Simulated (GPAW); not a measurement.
## Quasiparticle gap of K2Se (Fm-3m) in GPAW

Wanted: ground state, empty states, screening and self-energy for K2Se (Fm-3m).

Method: LDA and many-body steps on it, plane waves, in GPAW 26.7.0.

## (1) The structure

Symmetry: Fm-3m, No. 225, cubic system. The conventional cell has a = 7.676 Å, b = 7.676 Å, c = 7.676 Å, α = 90.00°, β = 90.00°, γ = 90.00°. Nearest to K lie 4 Se at 3.32 Å. Nearest to Se lie 8 K at 3.32 Å. Farther neighbours and most contacts between anions are not listed.

Structure file:

```
K Se
1.0
     0.00000    3.83800    3.83800
     3.83800    0.00000    3.83800
     3.83800    3.83800    0.00000
K Se
2 1
Direct
  0.25000 0.25000 0.25000
  0.75000 0.75000 0.75000
  0.00000 0.00000 0.00000
```

The cell and positions come from the Crystallography Open Database and are kept as given unless a step says otherwise.

## (2) Ground state

This step: GPAW 26.7.0; DFT, LDA, plane waves, PAW.

The ground-state density comes first.

run.py reads:

```python
import json
import numpy as np
from gpaw.mpi import world
from ase import Atoms
from gpaw import GPAW, PW, FermiDirac

atoms = Atoms(['K', 'K', 'Se'],
    cell=[[0.0000000000, 3.8380000000, 3.8380000000],
      [3.8380000000, 0.0000000000, 3.8380000000],
      [3.8380000000, 3.8380000000, 0.0000000000]],
    scaled_positions=[[0.2500000000, 0.2500000000, 0.2500000000],
      [0.7500000000, 0.7500000000, 0.7500000000],
      [0.0000000000, 0.0000000000, 0.0000000000]],
    pbc=(True, True, True))
calc = GPAW(mode=PW(450),
    xc='LDA',
    kpts={'size': (6, 6, 6), 'gamma': True},
    occupations=FermiDirac(0.001),
    nbands=-7,
    convergence={'density': 1e-6, 'bands': -3},
    maxiter=100,
    txt='gs.txt')
atoms.calc = calc
res = {'energy': atoms.get_potential_energy()}
kpts = calc.get_ibz_k_points()
res['kpts'] = kpts
res['eigenvalues'] = [calc.get_eigenvalues(kpt=k) for k in range(len(kpts))]
res['n_electrons'] = calc.get_number_of_electrons()
calc.write('gs.gpw')

if world.rank == 0:
    with open('result.json', 'w') as f:
        json.dump(res, f, default=lambda x: x.tolist())
```

Started as:

```
$ mpirun -n 4 gpaw python run.py
```

Numbers of over 12 decimals in the logs are rounded to 6 here.

The program printed:

```text
__  _  _
 | _ |_)|_||  |
 |__||  | ||/\| - 26.7.0

Input parameters:
  mode=PW(ecut=450.000000),
  convergence={'density': 1e-06, 'bands': -3},
  kpts=MonkhorstPack(size=(6, 6, 6), gamma=True),
  maxiter=100,
  nbands=-7,
  occupations=Occupations(name='fermi-dirac', width=0.001, fixmagmom=False),
  xc=XC(name='LDA')
  [... matrices ...]
Diagonalizing LCAO Hamiltonian
Converting LCAO to pw mode

                         K

             K

       Se

Atoms  # Å, Bohr magnetons
|   | symbol |        x |        y |        z |    initial magnetic moments |
| 0 |      K | 1.919000 | 1.919000 | 1.919000 | ( 0.0000,  0.0000,  0.0000) |
| 1 |      K | 5.757000 | 5.757000 | 5.757000 | ( 0.0000,  0.0000,  0.0000) |
| 2 |     Se | 0.000000 | 0.000000 | 0.000000 | ( 0.0000,  0.0000,  0.0000) |

Unit cell  # Å
| periodic |        x |        y |        z |  lengths |    angles |
|      yes | 0.000000 | 3.838000 | 3.838000 | 5.427752 | 60.000000 |
|      yes | 3.838000 | 0.000000 | 3.838000 | 5.427752 | 60.000000 |
|      yes | 3.838000 | 3.838000 | 0.000000 | 5.427752 | 60.000000 |

Number of symmetries: 48
Symmetry operations  # r_c * U_cc + t_c -> r_c
|    | kind |            matrix            |
|  0 |  σ   |  1, 0, 0,  1, 0,-1,  1,-1, 0 |
|  1 |  C2  |  1, 0, 0,  1,-1, 0,  1, 0,-1 |
|  2 |  E   |  1, 0, 0,  0, 1, 0,  0, 0, 1 |
|  3 |  σ   |  1, 0, 0,  0, 0, 1,  0, 1, 0 |
|  4 |  C4  |  1, 0,-1,  1, 0, 0,  1,-1, 0 |
|  5 |  S6  |  1, 0,-1,  1,-1, 0,  1, 0, 0 |
|  6 |  σ   |  1, 0,-1,  0, 1,-1,  0, 0,-1 |
|  7 |  C3  |  1, 0,-1,  0, 0,-1,  0, 1,-1 |
|  8 |  S6  |  1,-1, 0,  1, 0, 0,  1, 0,-1 |
|  9 |  C4  |  1,-1, 0,  1, 0,-1,  1, 0, 0 |
| 10 |  C3  |  1,-1, 0,  0,-1, 1,  0,-1, 0 |
| 11 |  σ   |  1,-1, 0,  0,-1, 0,  0,-1, 1 |
| 12 |  σ   |  0, 1, 0,  1, 0, 0,  0, 0, 1 |
| 13 |  C4  |  0, 1, 0,  0, 1,-1, -1, 1, 0 |
| 14 |  C3  |  0, 1, 0,  0, 0, 1,  1, 0, 0 |
| 15 |  S6  |  0, 1, 0, -1, 1, 0,  0, 1,-1 |
| 16 |  C2  |  0, 1,-1,  1, 0,-1,  0, 0,-1 |
| 17 |  σ   |  0, 1,-1,  0, 1, 0, -1, 1, 0 |
| 18 |  S4  |  0, 1,-1,  0, 0,-1,  1, 0,-1 |
| 19 |  C4  |  0, 1,-1, -1, 1, 0,  0, 1, 0 |
| 20 |  C3  |  0, 0, 1,  1, 0, 0,  0, 1, 0 |
| 21 |  σ   |  0, 0, 1,  0, 1, 0,  1, 0, 0 |
| 22 |  S6  |  0, 0, 1,  0,-1, 1, -1, 0, 1 |
| 23 |  C4  |  0, 0, 1, -1, 0, 1,  0,-1, 1 |
| 24 |  S4  |  0, 0,-1,  1, 0,-1,  0, 1,-1 |
| 25 |  C3  |  0, 0,-1,  0, 1,-1,  1, 0,-1 |
| 26 |  C2  |  0, 0,-1,  0,-1, 0, -1, 0, 0 |
| 27 |  S6  |  0, 0,-1, -1, 0, 0,  0,-1, 0 |
| 28 |  S4  |  0,-1, 1,  1,-1, 0,  0,-1, 0 |
| 29 |  C4  |  0,-1, 1,  0, 0, 1, -1, 0, 1 |
| 30 |  C2  |  0,-1, 1,  0,-1, 0,  1,-1, 0 |
| 31 |  σ   |  0,-1, 1, -1, 0, 1,  0, 0, 1 |
| 32 |  C3  |  0,-1, 0,  1,-1, 0,  0,-1, 1 |
| 33 |  S6  |  0,-1, 0,  0, 0,-1, -1, 0, 0 |
| 34 |  S4  |  0,-1, 0,  0,-1, 1,  1,-1, 0 |
| 35 |  C2  |  0,-1, 0, -1, 0, 0,  0, 0,-1 |
| 36 |  C2  | -1, 1, 0,  0, 1, 0,  0, 1,-1 |
| 37 |  S6  | -1, 1, 0,  0, 1,-1,  0, 1, 0 |
| 38 |  S4  | -1, 1, 0, -1, 0, 1, -1, 0, 0 |
| 39 |  C3  | -1, 1, 0, -1, 0, 0, -1, 0, 1 |
| 40 |  S6  | -1, 0, 1,  0, 0, 1,  0,-1, 1 |
| 41 |  C2  | -1, 0, 1,  0,-1, 1,  0, 0, 1 |
| 42 |  C3  | -1, 0, 1, -1, 1, 0, -1, 0, 0 |
| 43 |  S4  | -1, 0, 1, -1, 0, 0, -1, 1, 0 |
| 44 |  C2  | -1, 0, 0,  0, 0,-1,  0,-1, 0 |
| 45 |  i   | -1, 0, 0,  0,-1, 0,  0, 0,-1 |
| 46 |  σ   | -1, 0, 0, -1, 1, 0, -1, 0, 1 |
| 47 |  C2  | -1, 0, 0, -1, 0, 1, -1, 1, 0 |

BZ-sampling:
  Number of BZ points: 216
  Number of IBZ points: 16

  Monkhorst-Pack size: [6, 6, 6]
  Monkhorst-Pack shift: [0.083333, 0.083333, 0.083333]

K-points  # in reciprocal-cell coordinates
|     |                                coordinates |     weight |
|   0 | (  0.00000000,   0.00000000,   0.00000000) | 0.00462963 |
|   1 | (  0.16666667,   0.16666667,   0.00000000) | 0.02777778 |
|   2 | (  0.16666667,   0.16666667,   0.16666667) | 0.03703704 |
|   3 | (  0.33333333,   0.16666667,   0.16666667) | 0.05555556 |
|   4 | (  0.33333333,   0.33333333,  -0.33333333) | 0.05555556 |
|   5 | (  0.33333333,   0.33333333,   0.00000000) | 0.02777778 |
|   6 | (  0.33333333,   0.33333333,   0.16666667) | 0.11111111 |
|   7 | (  0.33333333,   0.33333333,   0.33333333) | 0.03703704 |
|   8 | (  0.50000000,   0.33333333,  -0.33333333) | 0.11111111 |
|   9 | (  0.50000000,   0.33333333,  -0.16666667) | 0.05555556 |
| ... |                                            |            |
|  15 | (  0.50000000,   0.50000000,   0.50000000) | 0.01851852 |

Plane wave coefficients: 2475
Cutoff: 450.000000 eV

Spin-components: 1 (collinear spins)
Bands:           19
Projectors:      15
Spin-degeneracy: 2
Datatype:        complex128

  Storage: CPU
  Wave functions: 11_892_480 bytes (2_973_120 per core)
  Projectors: 13_770_240 bytes (3_442_560 per core)
  [... matrices ...]
Parallelization:
  kpt:    4
  domain: 1
  band:   1

Density:
  Valence electrons: 24.0
  Components: 1
  Grid points: [27 27 27]
  Charge: 0.0  # |e|

Potential:
  Grid points: [27 27 27]

species:
  K:
    name:    Potassium
    Z:       19.0
    valence: 9
    core:    10
    charge:  0.0  # [|e|]
    compensation charges:
      type: gauss
      rc: 0.35  # [Å]
      lmax: 2
    cutoffs:
      filter: 1.91  # [Å]
      core: 1.27  # [Å]
    projectors
    | kind |    occ | energy [eV] | rcut [Å] |
    |   3s |  2.000 |     -35.177 |    1.122 |
    |   4s |  1.000 |      -2.428 |    1.122 |
    |   3p |  6.000 |     -18.839 |    1.106 |
    |    p |        |       8.373 |    1.106 |
    |    d |        |       0.000 |    0.937 |

    Using partial waves for K as LCAO basis

  Se:
    name:    Selenium
    Z:       34.0
    valence: 6
    core:    28
    charge:  0.0  # [|e|]
    compensation charges:
      type: gauss
      rc: 0.27  # [Å]
      lmax: 2
    cutoffs:
      filter: 1.77  # [Å]
      core: 2.67  # [Å]
    projectors
    | kind |    occ | energy [eV] | rcut [Å] |
    |   4s |  2.000 |     -17.472 |    0.847 |
    |   4p |  4.000 |      -6.656 |    1.005 |
    |    s |        |       9.739 |    0.847 |
    |    p |        |      20.555 |    1.005 |
    |    d |        |       0.000 |    0.847 |

    Using partial waves for Se as LCAO basis

Reference energy: -98698.513611  # eV

eigensolver:
  PPCG
  Converge bands: -3
  niter=2

density mixing:
  MSR1-Mixer
  Pratt-step length: 0.05
  Maximum mixing coefficient: 0.75
  Old densities: 10
  SVD Regularization: 0.005
  Good broyden scale: 1.0
  Trust region scale: 1.0
  Backstep threshold: 4.0
  History deletion threshold: 6.0
  Fourier metric: weight=20.0, sigma=0.015

occupation numbers:
  Fermi-Dirac:
    width: 0.0010  # eV

poisson solver:
  ecut: 3600.000000  # eV

xc functional:
  name: None

Initialization done in: 1.110 s

convergence criteria:
- Maximum integral of absolute [dens]ity change: 1e-06 electrons / valence electron
- Maximum [total energy] change in last 3 cyles: 0.0005 eV / valence electron
- Maximum integral of absolute [eigenst]ate change: 4e-08 eV^2 / valence electron
maximum number of iterations: 100

SCF iterations
|iter     |     time |      energy | eigst |  dens |
|iter:   1|  |  -11.179951 | +1.24 |       |
|iter:   2|  |  -10.985739 | +0.35 | -1.10 |
|iter:   3|  |  -10.254804 | -0.14 | -1.14 |
|iter:   4|  |  -10.233523 | -0.38 | -1.59 |
|iter:   5|  |  -10.231036 | -0.80 | -1.95 |
|iter:   6|  |  -10.231081c| -1.41 | -2.59 |
|iter:   7|  |  -10.231089c| -1.84 | -3.36 |
|iter:   8|  |  -10.231090c| -1.99 | -3.92 |
|iter:   9|  |  -10.231090c| -2.55 | -4.86 |
|iter:  10|  |  -10.231090c| -3.03 | -5.46 |
|iter:  11|  |  -10.231090c| -3.82 | -5.97 |
|iter:  12|  |  -10.231090c| -4.34 | -6.89c|
|iter:  13|  |  -10.231090c| -4.91 | -7.06c|
|iter:  14|  |  -10.231090c| -5.52 | -7.82c|
|iter:  15|  |  -10.231090c| -6.10 | -8.12c|
|iter:  16|  |  -10.231090c| -6.68 | -8.95c|
|iter:  17|  |  -10.231090c| -7.20 | -9.35c|
|iter:  18|  |  -10.231090c| -7.84c| -9.79c|

Converged in 18 steps
SCF loop duration: 4.210 s (0.234 s/step)
Energy contributions relative to reference atoms: (reference = -98698.513611)
  [... matrices ...]
Energy contributions:
  Kinetic:           0.009952
  Coulomb:           1.854507
  Zero:             -1.341582
  External:          0.000000
  Xc:              -10.753966
  Entropy:          -0.000000
  Spinorbit:         0.000000
  ----------------------------
  Free energy:     -10.231090
  Extrapolated:    -10.231090

dipole moment: (-28.321509, -28.321509, -28.321509)  # |e|*Ang

Fermi level: 1.371
Eigenvalues  # (at kpt = [0.000, 0.000, 0.000])
| band index |      eig [eV] | occ [0-2] |
|          0 |       -28.014 |     2.000 |
|        ... |               |           |
|          4 |       -11.823 |     2.000 |
|          5 |       -11.636 |     2.000 |
|          6 |       -11.636 |     2.000 |
|          7 |       -11.636 |     2.000 |
|          8 |        -9.127 |     2.000 |
|          9 |         0.817 |     2.000 |
|         10 |         0.817 |     2.000 |
|         11 |         0.817 |     2.000 |
|         12 |         2.858 |     0.000 |
|         13 |         6.110 |     0.000 |
|         14 |         6.110 |     0.000 |
|         15 |         8.099 |     0.000 |
|         16 |         8.099 |     0.000 |
|         17 |         8.099 |     0.000 |
|         18 |         8.504 |     0.000 |

Gap: 1.903 eV
Transition (v -> c):
  (s=0, k=12, n=11, [0.50, 0.50, 0.00]) -> (s=0, k=0, n=12, [0.00, 0.00, 0.00])
Direct/indirect transitions are different
Direct gap: 2.040 eV
Transition at: (s=0, k=0, n=11, [0.00, 0.00, 0.00])
# Writing to gs.gpw (mode='')
  [... matrices ...]
```

Run time: 6.8 s. Hardware: 4 MPI ranks of Intel Xeon 6975P-C (Granite Rapids), shared host; peak memory 0.69 GiB.

This step gave:

- total energy: -10.23 eV
- gap: 1.903 eV
- k of the valence top: 0.5, 0.5, 0
- k of the conduction bottom: 0, 0, 0
- least direct gap: 2.040 eV

The gap is indirect, with the least direct gap 0.14 eV higher.

## (3) Empty states on the mesh, 2×2×2 mesh, 144 bands

The sums over transitions need many empty states on a uniform mesh; this step solves for them.

run.py reads:

```python
import json
import numpy as np
from gpaw.mpi import world
from gpaw import GPAW

calc = GPAW('gs.gpw').fixed_density(kpts={'size': (2, 2, 2), 'gamma': True},
    nbands=168,
    convergence={'bands': 144},
    txt='nscf.txt')
calc.write('full.gpw', mode='all')
res = {}
kpts = calc.get_ibz_k_points()
res['kpts'] = kpts
res['eigenvalues'] = [calc.get_eigenvalues(kpt=k) for k in range(len(kpts))]
res['n_electrons'] = calc.get_number_of_electrons()

if world.rank == 0:
    with open('result.json', 'w') as f:
        json.dump(res, f, default=lambda x: x.tolist())
```

Started as:

```
$ mpirun -n 4 gpaw python run.py
```

The program printed:

```text
Diagonalizing LCAO Hamiltonian
Converting LCAO to pw mode
convergence criteria:
- Maximum integral of absolute [eigenst]ate change: 4e-08 eV^2 / valence electron
maximum number of iterations: 100

SCF iterations
|iter     |     time |      energy | eigst |  dens |
|iter:   1|  |             | +4.22 |       |
|iter:   2|  |             | +3.00 |       |
|iter:   3|  |             | +1.84 |       |
[...]
|iter:  11|  |             | -6.18 |       |
|iter:  12|  |             | -6.90 |       |
|iter:  13|  |             | -7.42c|       |
SCF steps: 13
  __  _  _
 | _ |_)|_||  |
 |__||  | ||/\| - 26.7.0

Input parameters:
  mode=PW(ecut=450.000000),
  convergence={'bands': 144},
  gpts=array([27, 27, 27]),
  kpts=MonkhorstPack(size=(2, 2, 2), gamma=True),
  maxiter=100,
  nbands=168,
  occupations=Occupations(name='fermi-dirac', width=0.001, fixmagmom=False),
  parallel={},
  xc=XC(name='LDA')
# Writing to full.gpw (mode='all')
  [... matrices ...]

timing:  # [seconds]
  Total: 0.058  # ━━━━━━━━━━━━━━━━━━━━━━━━━━━━━━━━━━━━━━━━━━━━━━━━━━━━━━━━━━━
```

Wall time 8.7 s (4 MPI ranks); peak memory 0.69 GiB; 34 s of CPU time.

This step gave:

```yaml
gap: 1.903 eV
k_of_the_valence_top: 0.5, 0.5, 0
k_of_the_conduction_bottom: 0, 0, 0
least_direct_gap: 2.040 eV
k_points_computed: 3
lowest_point_of_the_top_converged_band_above_the_valence_top: 57.8380 eV
```

On this mesh the gap is 1.903 eV.

## (4) Screening and self-energy, 2×2×2 mesh, 134 bands, screening to 65 eV

Now the one-shot GW correction: screening in the RPA, then the self-energy of the levels asked for.

This step: G0W0 on LDA, plane waves, PAW.

run.py reads:

```python
import json
import numpy as np
from gpaw.mpi import world
from gpaw.response.g0w0 import G0W0

gw = G0W0('full.gpw',
    filename='gw',
    kpts=[0, 1],
    bands=(10, 14),
    ecut=65,
    nbands=134,
    integrate_gamma='WS',
    ppa=True)
gw.calculate()
res = {mode: {k: v for k, v in r.items() if k != 'sigma_eskwn'}
       for mode, r in gw.all_results.items()}

if world.rank == 0:
    with open('result.json', 'w') as f:
        json.dump(res, f, default=lambda x: x.tolist())
```

Started as:

```
$ mpirun -n 4 gpaw python run.py
```

The program printed:

```text
Using integrator: PointIntegrator
FrequencyGridDescriptor(from 0.000+0.000j to 0.000+27.211j eV, 2 points)
Nonperiodic BCs:  [False False False]
Using integrator: PointIntegrator
FrequencyGridDescriptor(from 0.000+0.000j to 0.000+27.211j eV, 2 points)
Nonperiodic BCs:  [False False False]
  ___  _ _ _
 |   || | | |
 | | || | | |
 |__ ||_____|
 |___|

BZ k-points: Symmetries present (total): 48

  [... matrices ...]
8 k-points: 2 x 2 x 2 Monkhorst-Pack grid + [1/4,1/4,1/4]
3 k-points in the irreducible part of the Brillouin zone
       k-points in crystal coordinates                weights
   0:     0.00000000    0.00000000    0.00000000          1/8
   1:     0.50000000    0.50000000    0.00000000          3/8
   2:     0.50000000    0.50000000    0.50000000          4/8

Distributing spins, k-points and bands (1 x 2 x 4) over 4 processes
Number of blocks: 1

Quasi particle states:
k-points (IBZ indices): [0, 1]
Band range: (10, 14)
  [... matrices ...]
Computational parameters:
Plane wave cut-off: 65 eV
Number of bands: 134
Coulomb cutoff: None
Broadening: 0.1 eV

fxc modes: GW
Kernel: RPA
Using Godby-Needs plasmon-pole approximation:
  Fitting energy: i*E0, E0 = 1.000 Hartree
Summing all q:

Calculating screened Coulomb potential
No Coulomb truncation
FrequencyGridDescriptor(from 0.000+0.000j to 0.000+27.211j eV, 2 points)
Removing empty qpoint cache files...

Calculating chi0 body with:
    Ground state adapter containing:
    Number of spins: 1
    Number of kpoints: 8
    Number of irreducible kpoints: 3
    Number of completely occupied states: 12
    Number of partially occupied states: 12
    Occupied states memory: 3.604065 M / cpu

    Linear response parametrization:
    q_c: [0.0, 0.0, 0.0]
    Number of frequency points: 2
    Planewave cutoff: 65.0
    Number of bands: 134
    Number of planewaves: 137
    Broadening (eta): 1e-06
    comm.size: 4
    kncomm.size: 4
    blockcomm.size: 1

    Memory estimate of potentially large arrays:
        chi0_wGG: 0.572784 M / cpu
Integrating chi0 body.

Symmetries of q_c:
    Direct symmetries (Uq -> q): 48
    Indirect symmetries (TUq -> q): 0
In total 48 allowed symmetries.

  [... matrices ...]
3 groups of equivalent kpoints. 62.5% reduction.

Integral kind: response function
Integrating chi0 head and wings.

Symmetries of q_c:
    Direct symmetries (Uq -> q): 48
    Indirect symmetries (TUq -> q): 0
In total 48 allowed symmetries.

  [... matrices ...]
3 groups of equivalent kpoints. 62.5% reduction.

Integral kind: response function wings

Calculating chi0 body with:
    Ground state adapter containing:
    Number of spins: 1
    Number of kpoints: 8
    Number of irreducible kpoints: 3
    Number of completely occupied states: 12
    Number of partially occupied states: 12
    Occupied states memory: 3.604065 M / cpu

    Linear response parametrization:
[... the further q-points ...]

Results:
f:      Occupation numbers
eps:     KS-eigenvalues [eV]
vxc:     KS vxc [eV]
exx:     Exact exchange [eV]
sigma:   Self-energies [eV]
dsigma:  Self-energy derivatives
Z:       Renormalization factors
qp:      QP-energies [eV]

k-point 0 (0): (0.000, 0.000, 0.000)                GW
band       f     eps     vxc     exx   sigma  dsigma       Z      qp
                                                                   GW
  10   1.000   0.817 -13.041 -15.906   1.781  -0.257   0.796  -0.044
  11   1.000   0.817 -13.041 -15.906   1.781  -0.257   0.796  -0.044
  12   0.000   2.858  -7.664  -3.836  -3.023  -0.196   0.836   3.531
  13   0.000   6.110  -9.349  -4.141  -3.434  -0.209   0.827   7.578

k-point 1 (1): (0.500, 0.500, 0.000)                GW
band       f     eps     vxc     exx   sigma  dsigma       Z      qp
                                                                   GW
  10   1.000   0.954 -13.523 -16.431   1.812  -0.257   0.796   0.082
  11   1.000   0.954 -13.523 -16.431   1.812  -0.257   0.796   0.083
  12   0.000   4.141  -6.537  -2.766  -3.016  -0.193   0.838   4.773
  13   0.000   5.697  -8.973  -4.133  -3.424  -0.207   0.829   6.869
```

It took 6.9 s on 4 MPI ranks; peak memory 1.2 GiB; 27 s of CPU time.

This step gave:

| Quantity | Value |
| --- | --- |
| G0W0 gap on the points computed | 3.448 eV |
| least direct G0W0 gap on the computed points | 3.575 eV |
| Z at the valence top | 0.7955 |
| Z at the conduction bottom | 0.8360 |
| starting gap on the mesh | 1.903 eV |
| k of the valence top | 0.5, 0.5, 0 |
| k of the conduction bottom | 0, 0, 0 |

The gap on the mesh goes from 1.90 eV to 3.45 eV, a correction of +1.55 eV.

Limits: finite bands, cutoff and mesh; no spin-orbit coupling; coarse k mesh. v1 is the top filled band, c1 the lowest empty one. The levels before and after the correction (eV, zero at the valence-band top of each column):

|  | conduction bottom | valence top |
| --- | --- | --- |
| Kohn-Sham | 1.90 | 0.00 |
| G0W0 | 3.45 | 0.00 |

|  | level | energy (eV) |
| --- | --- | --- |
| Kohn-Sham | Γ v2-v1 | -0.137 |
| Kohn-Sham | Γ c1 | 1.903 |
| Kohn-Sham | Γ c2 | 5.155 |
| Kohn-Sham | (0.5 0.5 0) v2-v1 | 0.000 |
| Kohn-Sham | (0.5 0.5 0) c1 | 3.186 |
| Kohn-Sham | (0.5 0.5 0) c2 | 4.742 |
| G0W0 | Γ v2-v1 | -0.127 |
| G0W0 | Γ c1 | 3.448 |
| G0W0 | Γ c2 | 7.495 |
| G0W0 | (0.5 0.5 0) v2-v1 | 0.000 |
| G0W0 | (0.5 0.5 0) c1 | 4.691 |
| G0W0 | (0.5 0.5 0) c2 | 6.787 |

## (5) Where the time went

Times are wall times on 4 MPI ranks of Intel Xeon 6975P-C (Granite Rapids), shared host, good to a factor of about two.

| step | time | share | memory (GiB) |
| --- | --- | --- | --- |
| ground state | 6.8 s | 31 % | 0.69 |
| empty states on the mesh | 8.7 s | 39 % | 0.69 |
| screening and self-energy | 6.9 s | 31 % | 1.2 |

## (6) Outcome

```json
{
  "LDA gap": "1.90 eV, indirect",
  "G0W0 gap on the mesh": "3.45 eV",
  "GW settings": "2×2×2 mesh, 134 bands, screening to 65 eV, Godby-Needs plasmon pole",
  "known limits": "not at the basis limit; no spin-orbit coupling; coarse k mesh"
}
```

In words: G0W0 moves the gap on the mesh from 1.90 eV to 3.45 eV (+1.55 eV), with Z of 0.80 and 0.84 at the edges. Only 2 of the mesh's irreducible points were corrected, so a valley elsewhere could overtake. Bands and cutoff are finite, so the gap is not at the basis limit. The miss can reach some tenths of an eV and take either sign; the mesh is an error of its own. These stock PAW sets were not made for GW; the filled d or f shell of Se lies in the frozen core, which bears on start and correction. In the G0W0 run levels were corrected at 2 k points alone, so a gap called «on the mesh» is the least over those, and an edge elsewhere would be missed. The 2×2×2 mesh is coarse for this cell, which bears on the long-range parts of exchange and screening. The many-body steps are scalar-relativistic: spin-orbit coupling is not in them.

[Paths, hosts, dates, memory and timing lines, banners, echoed tables and standing remarks are left out of the program output.]

[Logs are printed without paths, hosts, clocks, repeated set-up lines and the standing remarks that a program may print on its own settings, such as how far it seeks lower states.]

[Runs of the session that timed out or met a known fault of the program may be left out.]

[Hosts, paths, dates, database ids (printed as entryN), source tags and the programs' standing remarks are cut or masked in the printed files.]
